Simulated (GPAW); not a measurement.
Ga2O3 (R-3c), treated twice.

It takes space group R-3c (No. 167, trigonal). The conventional cell has a = 4.997 Å, b = 4.997 Å, c = 13.451 Å, α = 90.00°, β = 90.00°, γ = 120.00°. Ga has 6 O at 1.93 to 2.08 Å nearest. Nearest to O lie 4 Ga at 1.93 to 2.08 Å. Farther neighbours and most contacts between anions are not listed.

```xyz
10
Lattice="2.4987 1.4426 4.4835 -2.4987 1.4426 4.4835 0.0000 -2.8852 4.4835" Properties=species:S:1:pos:R:3 pbc="T T T"
Ga    0.0000    0.0000   11.5082
Ga    0.0000    0.0000    8.6678
Ga    0.0000    0.0000    1.9425
Ga    0.0000    0.0000    4.7829
O     0.7575    1.5732    5.6044
O     0.9837   -1.4426    5.6044
O    -1.7412   -0.1306    5.6044
O    -0.7575   -1.5732    7.8462
O     1.7412    0.1306    7.8462
O    -0.9837    1.4426    7.8462
```

The cell and positions are those that the Materials Project relaxed with its own functionals (PBE, PBE+U or r2SCAN), kept fixed. This is not the form that Ga2O3 usually takes at ambient conditions.

The first (GPAW, G0W0 on PBE, PAW, 4×4×4 mesh, 207 bands, screening to 96 eV, Godby-Needs plasmon pole) moved the gap on the mesh from 2.85 eV to 4.77 eV.

Question: What gap does the second give (GPAW, G0W0 on PBE, PAW, 4×4×4 mesh, 207 bands, screening to 96 eV, full frequency, Hilbert transform)?

4.78 eV, that is +0.01 eV from the first. These two treatments agree here; that need not hold for other pole counts or grids.

These stock PAW sets were not made for GW; the filled d or f shell of Ga lies in the frozen core, which bears on start and correction.

In the G0W0 run levels were corrected at 2 k points alone, so a gap called «on the mesh» is the least over those, and an edge elsewhere would be missed.

Wall times in the study that this comes from, which may hold more runs than are used here (GPAW, PBE, Ga2O3, 10 atoms, cutoff 600 eV), all on 4 MPI ranks of Intel Xeon Platinum 8488C (Sapphire Rapids), shared host:

| run | k-mesh | bands | screening cutoff | frequencies | wall time |
| --- | --- | --- | --- | --- | --- |
| SCF | 6×6×6 | – | – | – | 51 s |
| states at fixed density | 4×4×4 | 455 | – | – | 2.3 min |
| G0W0 | 4×4×4 | 207 | 96 eV | plasmon pole | 7.1 min |
| G0W0 | 4×4×4 | 207 | 96 eV | full frequency | 8.9 min |

Each time is that of one step. Some steps read the files of earlier runs, which need not all be listed here.

[Paths, hosts, dates, memory and timing lines, banners, echoed tables and standing remarks are left out of the program output.]

[Logs are printed without paths, hosts, clocks, repeated set-up lines and the standing remarks that a program may print on its own settings, such as how far it seeks lower states.]

[Runs of the session that timed out or met a known fault of the program may be left out.]

[Hosts, paths, dates, database ids (printed as entryN), source tags and the programs' standing remarks are cut or masked in the printed files.]
